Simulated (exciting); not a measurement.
ThSO, space group P4/nmm, O K edge of atom 5, with 4 Th at 2.40 Å (tetrahedral, site symmetry -4m2); the tensor is averaged over the atoms equivalent by symmetry. Method: exciting, all-electron LAPW+lo, LDA, exchange and screened direct term (singlet BSE), 3×3×2 shifted k points, 60 conduction bands, |G+q| up to 3 bohr⁻¹, full RPA screening with nempty = 91, Lorentzian half width 0.45 eV.

```xyz
6
Lattice="3.9630 0.0000 0.0000 0.0000 3.9630 0.0000 0.0000 0.0000 6.7460" Properties=species:S:1:pos:R:3 pbc="T T T"
Th    1.9815    0.0000    5.3968
Th    0.0000    1.9815    1.3492
S     1.9815    0.0000    2.3813
S     0.0000    1.9815    4.3647
O     1.9815    1.9815    0.0000
O     0.0000    0.0000    0.0000
```

Energy from the Kohn–Sham onset, core level to the lowest empty state found on the meshes used; scaled to the maximum of the polarisation mean:

```
E (eV)  curve 1  curve 2
  -3.0     0.02     0.03
  -2.5     0.03     0.03
  -2.0     0.04     0.04
  -1.5     0.04     0.06
  -1.0     0.06     0.08
  -0.5     0.09     0.12
   0.0     0.15     0.23
   0.5     0.30     0.43
   1.0     0.66     0.77
   1.5     0.82     1.20
   2.0     0.83     1.09
   2.5     0.70     0.79
   3.0     0.58     0.56
   3.5     0.70     0.52
   4.0     0.98     0.69
   4.5     0.96     0.96
   5.0     0.89     1.11
   5.5     0.67     0.71
   6.0     0.56     0.56
   6.5     0.45     0.38
   7.0     0.37     0.29
   7.5     0.35     0.21
   8.0     0.34     0.22
   8.5     0.30     0.28
   9.0     0.25     0.30
   9.5     0.24     0.22
  10.0     0.30     0.18
  10.5     0.31     0.16
  11.0     0.33     0.17
  11.5     0.30     0.20
  12.0     0.26     0.22
  12.5     0.22     0.20
  13.0     0.20     0.22
  13.5     0.20     0.24
  14.0     0.19     0.19
  14.5     0.19     0.21
  15.0     0.23     0.21
  15.5     0.26     0.21
  16.0     0.20     0.17
  16.5     0.15     0.15
  17.0     0.13     0.17
  17.5     0.12     0.19
  18.0     0.12     0.20
  18.5     0.19     0.26
  19.0     0.24     0.24
  19.5     0.20     0.21
  20.0     0.16     0.19
  20.5     0.14     0.14
  21.0     0.13     0.13
  21.5     0.09     0.14
  22.0     0.08     0.14
  22.5     0.07     0.12
  23.0     0.07     0.12
  23.5     0.07     0.10
  24.0     0.08     0.09
```

Q: The curves are the diagonal elements of Im ε for ε ∥ c and ⊥ c. Which is which?

Curve 1: ε ⊥ c, maxima 1.9 eV (0.84), 4.1 eV (0.99) and 10.9 eV (0.34); 2 lower ones aren't listed. Curve 2: ε ∥ c, maxima 1.6 eV (1.24), 4.9 eV (1.14) and 8.8 eV (0.32); 4 lower ones aren't listed. A K edge probes the empty p states along ε, which follow the bonds' lengths and directions.

Measured cost of the runs behind these results (exciting, LDA, LAPW, ThSO, 6 atoms), all on 4 MPI ranks of Arm Neoverse V2, shared host:

| run | k-mesh | empty bands | wall time |
| --- | --- | --- | --- |
| SCF | 4×4×2 | – | 70 s |
| core-level BSE | 3×3×2 | 60 | 9.1 min |

Each time is that of one step. Some steps read the files of earlier runs, which need not all be listed here.

[Banner, clock and machine lines of the logs are left out without a mark of their own.]

[Logs are printed without paths, hosts, clocks, repeated set-up lines and the standing remarks that a program may print on its own settings, such as how far it seeks lower states.]

[Hosts, paths, dates, database ids (printed as entryN), source tags and the programs' standing remarks are cut or masked in the printed files.]
